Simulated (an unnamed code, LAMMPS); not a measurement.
# Site preference of a vacancy of O in amorphous 82P2O5-18La2O3 (mol %) (73 atoms)

At which site of amorphous 82P2O5-18La2O3 (mol %) (73 atoms) does a vacancy of O cost least, and what about the site decides it?

Method: Kohn-Sham DFT, r2SCAN, PAW (set soft_2), plane waves, in the unnamed code.

**1. The starting structure**

The cell holds 73 atoms: 18 P, 4 La and 51 O. Its edges and angles: a = 10.299 Å, b = 10.299 Å, c = 10.299 Å, α = 90.0°, β = 90.0°, γ = 90.0°. 73 atoms (18 P, 4 Nd, 51 O) placed at random at 3.07 g/cm³, melted at 5000 K for 10 ps at fixed volume with the Morse and Coulomb pair potential with partial charges (Pedone, Malavasi, Menziani, Cormack and Segre, J. Phys. Chem. B 110, 11780 (2006)). Quenched from 5000 K to 300 K at 50 K/ps and fixed volume, held 10 ps at zero pressure, then minimised at fixed cell. Then Nd was replaced by La and the cell scaled by 1.011 (the potential has no terms for the new elements, so the cell is a start for a DFT relaxation).

Limits known from the start: The quench rate of 50 K/ps is orders of magnitude faster than experiment, which tends to freeze in extra defects. The starting topology of bonds comes from the classical model, and needn't be the one that DFT or experiment would give. The Brillouin zone is sampled at Γ only, in a cell whose shortest periodic width is 10 Å. No spin–orbit coupling is included, so levels derived from the heavy atoms are approximate.

**2. Single point at the start**

The forces at the start show how far the geometry lies from a minimum of this functional.

File input.yaml:

```yaml
crystal:
  lattice:
    - [10.29947, 0.0, 0.0]
    - [0.0, 10.29947, 0.0]
    - [0.0, 0.0, 10.29947]
  atoms:
    - { symbol: P, position: [0.75778, 0.61577, 0.96167] }
    - { symbol: P, position: [0.10164, 0.43794, 0.26746] }
    - { symbol: P, position: [0.59982, 0.97292, 0.77281] }
    - { symbol: P, position: [0.7313, 0.49003, 0.68849] }
    - { symbol: P, position: [0.52719, 0.26532, 0.70288] }
    - { symbol: P, position: [0.22045, 0.07153, 0.3699] }
    - { symbol: P, position: [0.00453, 0.71846, 0.27909] }
    - { symbol: P, position: [0.34624, 0.84929, 0.91457] }
    - { symbol: P, position: [0.08332, 0.76509, 0.56673] }
    - { symbol: P, position: [0.90306, 0.366, 0.04937] }
    - { symbol: P, position: [0.37852, 0.33015, 0.95366] }
    - { symbol: P, position: [0.73288, 0.17876, 0.21581] }
    - { symbol: P, position: [0.91965, 0.08163, 0.43088] }
    - { symbol: P, position: [0.51896, 0.69904, 0.13172] }
    - { symbol: P, position: [0.20405, 0.56908, 0.89443] }
    - { symbol: P, position: [0.22679, 0.09008, 0.07404] }
    - { symbol: P, position: [0.36066, 0.63513, 0.57189] }
    - { symbol: P, position: [0.13648, 0.99206, 0.73798] }
    - { symbol: La, position: [0.67213, 0.77927, 0.44929] }
    - { symbol: La, position: [0.4334, 0.36497, 0.3507] }
    - { symbol: La, position: [0.89167, 0.94987, 0.01101] }
    - { symbol: La, position: [0.06379, 0.33718, 0.63957] }
    - { symbol: O, position: [0.41613, 0.60907, 0.70714] }
    - { symbol: O, position: [0.5618, 0.12066, 0.74064] }
    - { symbol: O, position: [0.7288, 0.04832, 0.1494] }
    - { symbol: O, position: [0.86302, 0.67763, 0.2847] }
    - { symbol: O, position: [0.86159, 0.42792, 0.66629] }
    - { symbol: O, position: [0.80215, 0.27178, 0.11558] }
    - { symbol: O, position: [0.26793, 0.19416, 0.43284] }
    - { symbol: O, position: [0.61158, 0.23495, 0.27469] }
    - { symbol: O, position: [0.09336, 0.90768, 0.61954] }
    - { symbol: O, position: [0.63019, 0.90291, 0.64813] }
    - { symbol: O, position: [0.58384, 0.78502, 0.23077] }
    - { symbol: O, position: [0.08099, 0.10248, 0.07404] }
    - { symbol: O, position: [0.42114, 0.29808, 0.80855] }
    - { symbol: O, position: [0.17327, 0.1318, 0.71282] }
    - { symbol: O, position: [0.22149, 0.70388, 0.58264] }
    - { symbol: O, position: [0.05777, 0.39518, 0.40164] }
    - { symbol: O, position: [0.83787, 0.73617, 0.97061] }
    - { symbol: O, position: [0.50043, 0.27594, 0.561] }
    - { symbol: O, position: [0.62737, 0.64357, 0.03508] }
    - { symbol: O, position: [0.82229, 0.49239, 0.0224] }
    - { symbol: O, position: [0.0907, 0.57084, 0.98704] }
    - { symbol: O, position: [0.97782, 0.70015, 0.64289] }
    - { symbol: O, position: [0.25842, 0.91573, 0.79142] }
    - { symbol: O, position: [0.08673, 0.58959, 0.26254] }
    - { symbol: O, position: [0.45162, 0.58493, 0.19495] }
    - { symbol: O, position: [0.83809, 0.16041, 0.3281] }
    - { symbol: O, position: [0.33445, 0.50977, 0.49694] }
    - { symbol: O, position: [0.7117, 0.98136, 0.86663] }
    - { symbol: O, position: [0.26455, 0.7113, 0.89752] }
    - { symbol: O, position: [0.3031, 0.46077, 0.94726] }
    - { symbol: O, position: [0.45287, 0.72028, 0.49547] }
    - { symbol: O, position: [0.28618, 0.96621, 0.00812] }
    - { symbol: O, position: [0.99958, 0.38728, 0.16454] }
    - { symbol: O, position: [0.03152, 0.82796, 0.18532] }
    - { symbol: O, position: [0.2316, 0.38328, 0.22601] }
    - { symbol: O, position: [0.72961, 0.57201, 0.81872] }
    - { symbol: O, position: [0.68442, 0.56551, 0.57176] }
    - { symbol: O, position: [0.92816, 0.15091, 0.55951] }
    - { symbol: O, position: [0.85468, 0.94924, 0.43578] }
    - { symbol: O, position: [0.48, 0.90557, 0.84551] }
    - { symbol: O, position: [0.96027, 0.31534, 0.92617] }
    - { symbol: O, position: [0.16552, 0.50829, 0.76531] }
    - { symbol: O, position: [0.25908, 0.08226, 0.22151] }
    - { symbol: O, position: [0.50415, 0.3336, 0.02618] }
    - { symbol: O, position: [0.29579, 0.20987, 0.00487] }
    - { symbol: O, position: [0.6362, 0.37063, 0.72416] }
    - { symbol: O, position: [0.42981, 0.77941, 0.03592] }
    - { symbol: O, position: [0.04917, 0.75724, 0.42026] }
    - { symbol: O, position: [0.26877, 0.94647, 0.42415] }
    - { symbol: O, position: [0.03334, 0.97477, 0.84029] }
    - { symbol: O, position: [0.06485, 0.07336, 0.37846] }
kpoints:
  mp_grid: { grid: [1, 1, 1] }
hamiltonian:
  xc: r2scan
scf:
  occupations: { method: fixed }
output:
  forces: true
```

Started as:

```sh
dft run input.yaml --threads 4 --pin off --max-ram 8192MiB --backend cpu --events-out ev --progress --plain --runs-dir out
```

The log of the run:

```text
[...]
Pseudopotentials: kind: paw
Pseudopotential: P, paw, valence charge 5, recommended cutoff 500 eV (meta_gga), P.paw
Pseudopotential: La, paw, valence charge 11, recommended cutoff 500 eV (meta_gga), La.paw
Pseudopotential: O, paw, valence charge 6, recommended cutoff 500 eV (meta_gga), O.paw
[... 6 lines on functional and potentials left out ...]
Crystal: 73 atoms, lattice volume = 1092.558 Å³
Basis set: ecut = 500 eV, 27633 PW (Γ), exchange–correlation on 320×320×320 points (64 copies of the dense FFT grid, shifted against one another)
Bands: 293, of which v1, the nominal top of the filled ones, is band 220 counted from 1 (219 counted from 0)
Symmetry: 1 space group operations
Space group: P1 (ITA 1), of the structure as read, at distance tolerance 1.0e-4 Å
k-points: 1
[... 10 lines on functional and potentials left out ...]
Initial density: superposition of atomic densities (neutral atoms: chi_scale 0, normalization atom), corrected by the library's trained network
Initial wavefunctions: pseudopotential atomic-orbital guess
[...]
SCF iter   1: F=—  HF=-67760.550732 eV  |F-HF|=—  |Δ(HF+E_count)|=         —  Δρ=1.10e-2  dr2=1.77e0  dr2_τ=6.97e0  ethr=1.77e-3  ⟨swp⟩=8.0  Hψ=1097  notcnv=0  defer=71
preconditioner: auto → Resta (q_TF=auto, 2.345 Å⁻¹)  ε∞=3.3  [insulator: Δε(μ)=2.938 eV  Ē_g=15.437 eV  n_scr=250 (ndim 8)  ℏωp=23.3 eV  f_vac=0.193  ε∞_Penn≈3.3]
SCF iter   2: F=—  HF=-67761.783609 eV  |F-HF|=—  |Δ(HF+E_count)|=    1.23e0  Δρ=5.85e-3  dr2=3.00e-1  dr2_τ=4.28e-2  ethr=4.01e-4  ⟨swp⟩=4.0  Hψ=540  notcnv=0  defer=71
SCF iter   3: F=—  HF=-67761.718529 eV  |F-HF|=—  |Δ(HF+E_count)|=   6.51e-2  Δρ=2.03e-3  dr2=6.12e-2  dr2_τ=5.80e-3  ethr=6.81e-5  ⟨swp⟩=6.0  Hψ=758  notcnv=0  defer=64
automatic band count: iteration 3 solves 286 bands in place of 293: the levels show a gap, and the empty bands left out lie too high to hold charge; the band table lists the bands solved (type scf.n_extra_bands for more)
SCF iter   4: F=—  HF=-67761.705713 eV  |F-HF|=—  |Δ(HF+E_count)|=   1.28e-2  Δρ=6.67e-4  dr2=4.57e-3  dr2_τ=7.42e-4  ethr=1.39e-5  ⟨swp⟩=7.0  Hψ=481  notcnv=0  defer=64
SCF iter   5: F=—  HF=-67761.705914 eV  |F-HF|=—  |Δ(HF+E_count)|=   2.01e-4  Δρ=2.51e-4  dr2=9.40e-4  dr2_τ=9.53e-5  ethr=1.04e-6  ⟨swp⟩=4.0  Hψ=462  notcnv=0  defer=64
[...]
SCF iter  10: F=—  HF=-67761.704364 eV  |F-HF|=—  |Δ(HF+E_count)|=   2.50e-7  Δρ=3.36e-6  dr2=1.12e-7  dr2_τ=1.36e-8  ethr=1.25e-10  ⟨swp⟩=3.0  Hψ=512  notcnv=0  defer=64
SCF iter  11: F=-67761.704364 eV  HF=-67761.704364 eV  |F-HF|=1.11e-8  |Δ(HF+E_count)|=   2.49e-8  Δρ=1.09e-6  dr2=1.36e-8  dr2_τ=1.92e-9  ethr=2.27e-11  ⟨swp⟩=6.0  Hψ=1028  notcnv=0
SCF 1 converged in 11 iterations: F = -67761.704364 eV  dr2 = 1.36e-8
[...]
SCF converged after 11 iterations
Free energy (F): -67761.704364 eV
Harris-Foulkes:  -67761.704364 eV  (|F-HF|=1.11e-8)
Internal energy: -67761.704364 eV  (E = F + TS)
E sigma→0 (E₀):  -67761.704364 eV
Fermi energy:    4.069119 eV
--- Per-component energies (eV) ---
[...]
Σ components = -67761.704364   (vs F -67761.704364, Δ=0.00e0)
--- Forces (eV/Å), atoms counted from 1 ---
  atom   1  P      0.38008475     1.34715420     0.57663589
  atom   2  P      0.37700184    -0.56663694     2.13167830
  atom   3  P      1.96796176    -1.45458116    -0.48304894
  atom   4  P      0.76845580    -0.45593346    -2.80445968
[...]
atom  73  O     -0.91418820     0.14177401    -1.25167992
  max |Σ_I F_I| component: 6.44e-5 eV/Å
```

It took 36 s on 4 threads of Arm Neoverse V1, shared host; peak memory 2.9 GiB; 2.3 min of CPU time.

Reading the cycles: dr2 is the Hartree energy of the density residual (eV), the measure of convergence; HF is the Harris–Foulkes estimate of the energy, which meets the free energy F at convergence.

The r.m.s. force at the start is 1.1 eV/Å.

**3. Relaxation**

The atoms are relaxed in the fixed cell, aiming at the force tolerance of the input.

File input.yaml:

```yaml
crystal:
  lattice:
    - [10.29947, 0.0, 0.0]
    - [0.0, 10.29947, 0.0]
    - [0.0, 0.0, 10.29947]
  atoms:
    [... the 73 atom lines of step 2 ...]
kpoints:
  mp_grid: { grid: [1, 1, 1] }
hamiltonian:
  xc: r2scan
scf:
  occupations: { method: fixed }
output:
  forces: true
relax:
  f_tol: 0.05
  max_steps: 120
```

The log of the run:

```text
Engine: dft, aarch64-unknown-linux-gnu
Pseudopotentials: kind: paw
Pseudopotential: P, paw, valence charge 5, recommended cutoff 500 eV (meta_gga), P.paw
Pseudopotential: La, paw, valence charge 11, recommended cutoff 500 eV (meta_gga), La.paw
Pseudopotential: O, paw, valence charge 6, recommended cutoff 500 eV (meta_gga), O.paw
[... 6 lines on functional and potentials left out ...]
Crystal: 73 atoms, lattice volume = 1092.558 Å³
Basis set: ecut = 500 eV, 27633 PW (Γ), exchange–correlation on 320×320×320 points (64 copies of the dense FFT grid, shifted against one another)
Bands: 293, of which v1, the nominal top of the filled ones, is band 220 counted from 1 (219 counted from 0)
Symmetry: 1 space group operations
Space group: P1 (ITA 1), of the structure as read, at distance tolerance 1.0e-4 Å
k-points: 1
[... 10 lines on functional and potentials left out ...]
Initial density: superposition of atomic densities (neutral atoms: chi_scale 0, normalization atom), corrected by the library's trained network
Initial wavefunctions: pseudopotential atomic-orbital guess
Functional: x = r2scan, c = r2scan; τ floored in thin density (d = 2e-4 eV/Å³)
SCF iter   1: F=—  HF=-67760.550737 eV  |F-HF|=—  |Δ(HF+E_count)|=         —  Δρ=1.10e-2  dr2=1.77e0  dr2_τ=6.97e0  ethr=1.77e-3  ⟨swp⟩=8.0  Hψ=1097  notcnv=0  defer=71
preconditioner: auto → Resta (q_TF=auto, 2.345 Å⁻¹)  ε∞=3.3  [insulator: Δε(μ)=2.938 eV  Ē_g=15.437 eV  n_scr=250 (ndim 8)  ℏωp=23.3 eV  f_vac=0.193  ε∞_Penn≈3.3]
SCF iter   2: F=—  HF=-67761.783587 eV  |F-HF|=—  |Δ(HF+E_count)|=    1.23e0  Δρ=5.85e-3  dr2=3.00e-1  dr2_τ=4.28e-2  ethr=4.01e-4  ⟨swp⟩=4.0  Hψ=540  notcnv=0  defer=71
SCF iter   3: F=—  HF=-67761.718512 eV  |F-HF|=—  |Δ(HF+E_count)|=   6.51e-2  Δρ=2.03e-3  dr2=6.12e-2  dr2_τ=5.80e-3  ethr=6.81e-5  ⟨swp⟩=6.0  Hψ=758  notcnv=0  defer=64
automatic band count: iteration 3 solves 286 bands in place of 293: the levels show a gap, and the empty bands left out lie too high to hold charge; the band table lists the bands solved (type scf.n_extra_bands for more)
SCF iter   4: F=—  HF=-67761.703883 eV  |F-HF|=—  |Δ(HF+E_count)|=   1.46e-2  Δρ=6.67e-4  dr2=4.57e-3  dr2_τ=7.42e-4  ethr=1.39e-5  ⟨swp⟩=7.0  Hψ=481  notcnv=0  defer=64
SCF iter   5: F=—  HF=-67761.704104 eV  |F-HF|=—  |Δ(HF+E_count)|=   2.21e-4  Δρ=2.52e-4  dr2=9.42e-4  dr2_τ=9.57e-5  ethr=1.04e-6  ⟨swp⟩=3.0  Hψ=520  notcnv=0  defer=64
SCF iter   6: F=—  HF=-67761.704307 eV  |F-HF|=—  |Δ(HF+E_count)|=   2.03e-4  Δρ=9.92e-5  dr2=1.25e-4  dr2_τ=1.22e-5  ethr=2.14e-7  ⟨swp⟩=3.0  Hψ=448  notcnv=0  defer=64
SCF iter   7: F=-67761.704349 eV  HF=-67761.704355 eV  |F-HF|=5.98e-6  |Δ(HF+E_count)|=   4.87e-5  Δρ=5.68e-5  dr2=3.10e-5  dr2_τ=4.16e-6  ethr=1.42e-8  ⟨swp⟩=4.0  Hψ=1324  notcnv=0
SCF 1 converged in 7 iterations: F = -67761.704349 eV  dr2 = 3.10e-5
[...]
relax step   5: F+E_penalty+E_count = -67766.89380570 eV  Δ(F+E_penalty+E_count) = -7.151e-1 eV  max|allowed force component| = 6.732e-1 eV/Å  Δτ_max = 0.1945 Å  (7 SCF iters, dr2 threshold 1.00e-4 eV, accepted)
relax step  10: F+E_penalty+E_count = -67767.63636306 eV  Δ(F+E_penalty+E_count) = -5.906e-2 eV  max|allowed force component| = 3.274e-1 eV/Å  Δτ_max = 0.1677 Å  (7 SCF iters, dr2 threshold 1.00e-4 eV, accepted)
relax step  15: F+E_penalty+E_count = -67767.80387120 eV  Δ(F+E_penalty+E_count) = -3.021e-2 eV  max|allowed force component| = 3.696e-1 eV/Å  Δτ_max = 0.0812 Å  (6 SCF iters, dr2 threshold 1.00e-4 eV, accepted)
relax step  20: F+E_penalty+E_count = -67768.13944811 eV  Δ(F+E_penalty+E_count) = -5.549e-2 eV  max|allowed force component| = 1.819e-1 eV/Å  Δτ_max = 0.2000 Å  (8 SCF iters, dr2 threshold 8.98e-6 eV, accepted)
relax step  25: F+E_penalty+E_count = -67768.18269233 eV  Δ(F+E_penalty+E_count) = -3.829e-3 eV  max|allowed force component| = 9.364e-2 eV/Å  Δτ_max = 0.0187 Å  (6 SCF iters, dr2 threshold 2.93e-6 eV, accepted)
relax step  28: F+E_penalty+E_count = -67768.22471649 eV  Δ(F+E_penalty+E_count) = -2.186e-2 eV  max|allowed force component| = 3.260e-1 eV/Å  Δτ_max = 0.1342 Å  (7 SCF iters, dr2 threshold 5.57e-5 eV, accepted)
[...]
Step cancelled. What follows is not a result of the run: it is the report of the last solve that finished, which converged after 7 SCF iterations.
Free energy (F): -67768.224716 eV
Harris-Foulkes:  -67768.224713 eV  (|F-HF|=3.41e-6)
Internal energy: -67768.224716 eV  (E = F + TS)
E sigma→0 (E₀):  -67768.224716 eV
Fermi energy:    2.628173 eV
--- Per-component energies (eV) ---
  E_band       = -2829.587026
  E_kinetic    = 11263.792016
  E_local      = -32632.954014  (includes V_loc(G=0)·N_el)
  E_nonlocal   = 3328.738240
  E_hartree    = 12174.896140
  E_xc         = -5355.232844
  E_vxc        = -7284.941938  (∫ρ·V_xc dr)
  E_paw        = -40300.957526  (= ΣΔE_a)
  E_vpaw       = -2316.816130  (= ΣTr[D̂ρ^β])
  E_aug_tail   = 0.053643  (compensation charges beyond the density's cutoff)
  E_vtau       = 462.731667  (kinetic-family band-sum trace: ∫τ·v_τ [+ j·A + Jᵃ·Aᵃ] dr)
  E_ewald      = -16243.570275
  E_core_change = -2.990096  (= ΣΔE_core)
  E_smearing   = -0.000000  (= −TS)
  E_closure    = 0.000000  (closes the sum)
  Σ components = -67768.224716   (vs F -67768.224716, Δ=0.00e0)
--- Forces (eV/Å), atoms counted from 1 ---
  atom   1  P     -0.08943779    -0.04492971     0.00592982
  atom   2  P     -0.09483201    -0.00703022     0.06541128
  atom   3  P     -0.01090195     0.01213516     0.04411676
  atom   4  P      0.08868453    -0.07510677    -0.00520637
  atom   5  P     -0.10344706     0.02651515     0.04510494
  atom   6  P     -0.00000930     0.01164733     0.01243272
  atom   7  P     -0.03534230    -0.00976716     0.00511993
  atom   8  P     -0.07138581    -0.04930213    -0.00668324
[...]
atom  13  P      0.03176368    -0.02215840     0.01887776
  atom  14  P     -0.05853408    -0.17140645     0.07904947
[...]
atom  72  O      0.04432130     0.04444264    -0.01801237
  atom  73  O     -0.01792330    -0.00611021     0.00452602
  max |Σ_I F_I| component: 1.45e-3 eV/Å
End of that report.
Error: SIGTERM received: cancelled by the caller after 6 completed SCF iterations
```

Elapsed: 12 min, on 4 threads; peak memory 2.9 GiB.

The relaxation was stopped at its limit after 28 steps, 6.52 eV below its start, with a largest force component of 0.33 eV/Å.

**4. Single point at the relaxed geometry**

One more single point at the end of the walk gives the fuller output and checks the residual forces.

File input.yaml:

```yaml
crystal:
  lattice:
    - [10.29947, 0.0, 0.0]
    - [0.0, 10.29947, 0.0]
    - [0.0, 0.0, 10.29947]
  atoms:
    - { symbol: P, position: [0.75725, 0.62014, 0.95366] }
    - { symbol: P, position: [0.0722, 0.47363, 0.27275] }
    - { symbol: P, position: [0.59273, 0.96691, 0.77758] }
    - { symbol: P, position: [0.74097, 0.45016, 0.71419] }
    - { symbol: P, position: [0.52609, 0.25322, 0.71918] }
    - { symbol: P, position: [0.21061, 0.10174, 0.34537] }
    [... 61 atom lines left out ...]
    - { symbol: O, position: [0.66505, 0.31335, 0.74393] }
    - { symbol: O, position: [0.43044, 0.79209, 0.07293] }
    - { symbol: O, position: [0.05536, 0.80222, 0.40196] }
    - { symbol: O, position: [0.27379, 0.97954, 0.37788] }
    - { symbol: O, position: [0.03021, 0.90814, 0.81728] }
    - { symbol: O, position: [0.05648, 0.09108, 0.32922] }
kpoints:
  mp_grid: { grid: [1, 1, 1] }
hamiltonian:
  xc: r2scan
scf:
  occupations: { method: fixed }
output:
  forces: true
  stress: true
  populations: true
  dos:
    method: { smearing: { sigma: 0.15 } }
    de: 0.1
    projected: { site_lists: { La: [La], O: [O], P: [P] } }
  eigenvalues: true
  write_density: true
  write_potential: true
  volumetric_format: npy
  elf: true
```

The log of the run:

```text
La: projections on atomic orbitals take those of the free atom [Kr 4d10] 4f0 5s2 5p6 5d1 6s2, of charge +0.00 (hamiltonian.pseudopotentials.projection_atoms); the dataset's partial waves leave at most 1.9e-5 of an orbital's norm unspanned inside its sphere
[...]
Crystal: 73 atoms, lattice volume = 1092.558 Å³
Basis set: ecut = 500 eV, 27633 PW (Γ), exchange–correlation on 320×320×320 points (64 copies of the dense FFT grid, shifted against one another)
Bands: 293, of which v1, the nominal top of the filled ones, is band 220 counted from 1 (219 counted from 0)
Symmetry: 1 space group operations
[...]
k-points: 1
[...]
SCF iter   1: F=—  HF=-67766.931114 eV  |F-HF|=—  |Δ(HF+E_count)|=         —  Δρ=9.98e-3  dr2=1.35e0  dr2_τ=7.42e0  ethr=1.77e-3  ⟨swp⟩=7.0  Hψ=1402  notcnv=0  defer=70
[...]
SCF iter  10: F=-67768.224712 eV  HF=-67768.224712 eV  |F-HF|=3.17e-9  |Δ(HF+E_count)|=   3.44e-7  Δρ=2.88e-6  dr2=7.78e-8  dr2_τ=1.02e-8  ethr=2.27e-11  ⟨swp⟩=29.0  Hψ=3752  notcnv=0
SCF 1 converged in 10 iterations: F = -67768.224712 eV  dr2 = 7.78e-8
[...]
SCF converged after 10 iterations
Free energy (F): -67768.224712 eV
[...]
Internal energy: -67768.224712 eV  (E = F + TS)
E sigma→0 (E₀):  -67768.224712 eV
Fermi energy:    2.627940 eV
[...]
--- Forces (eV/Å), atoms counted from 1 ---
  atom   1  P     -0.09071834    -0.04831845     0.00432534
  atom   2  P     -0.09755245    -0.00508952     0.06642035
  atom   3  P     -0.00975641     0.01096785     0.04398404
  atom   4  P      0.09126036    -0.07770634    -0.00402274
  atom   5  P     -0.10249669     0.02849934     0.04334288
  atom   6  P     -0.00309638     0.01393851     0.01074196
  atom   7  P     -0.03596004    -0.01050573     0.00663820
  atom   8  P     -0.07111101    -0.05176742    -0.00623144
  atom   9  P      0.19949376     0.08400334    -0.01124356
  atom  10  P      0.00010688    -0.03444900     0.01486385
  atom  11  P      0.01589251     0.02568810     0.16742636
  atom  12  P     -0.02441654    -0.07195376    -0.01544905
  atom  13  P      0.02900266    -0.02535307     0.02096952
  atom  14  P     -0.06044118    -0.17101671     0.07924141
[...]
atom  72  O      0.04574709     0.04497874    -0.01897316
  atom  73  O     -0.01568180    -0.00579445     0.00401290
  max |Σ_I F_I| component: 9.11e-5 eV/Å
--- Stress (GPa, compression-positive) ---
       -1.802970       0.005385       0.943492
        0.005385      -4.687979      -0.364823
        0.943492      -0.364822      -1.895863
  P = ⅓ Tr σ = -2.7956 GPa (-27.956 kbar)
--- Band table (eV) ---
[...]
--- Löwdin populations: 73 sites ---
  site symbol       q [e]
     0      P      2.6913
     1      P      2.7170
     2      P      2.7096
[...]
72      O      6.7814
  spilling = 0.016049 (of n_electrons = 440.000000)
```

Wall time 47 s (4 threads); peak memory 2.9 GiB; 3.1 min of CPU time.

Read from the output:

```yaml
free_energy: -67768.2247 eV
free_energy_per_atom: -928.3318 eV/atom
scf_cycles: 10
pressure: -2.796 GPa
r_m_s_force_component: 0.06657 eV/Å
longest_force: 0.3503 eV/Å
fermi_energy: 2.628 eV
spacing_of_highest_filled_and_lowest_empty_level: 4.426 eV
spilling_of_the_projection: 0.01605
```

[end of part 1 of 2]

[Logs are printed without paths, hosts, clocks, repeated set-up lines and the standing remarks that a program may print on its own settings, such as how far it seeks lower states.]

[Hosts, paths, dates, database ids (printed as entryN), source tags and the programs' standing remarks are cut or masked in the printed files.]
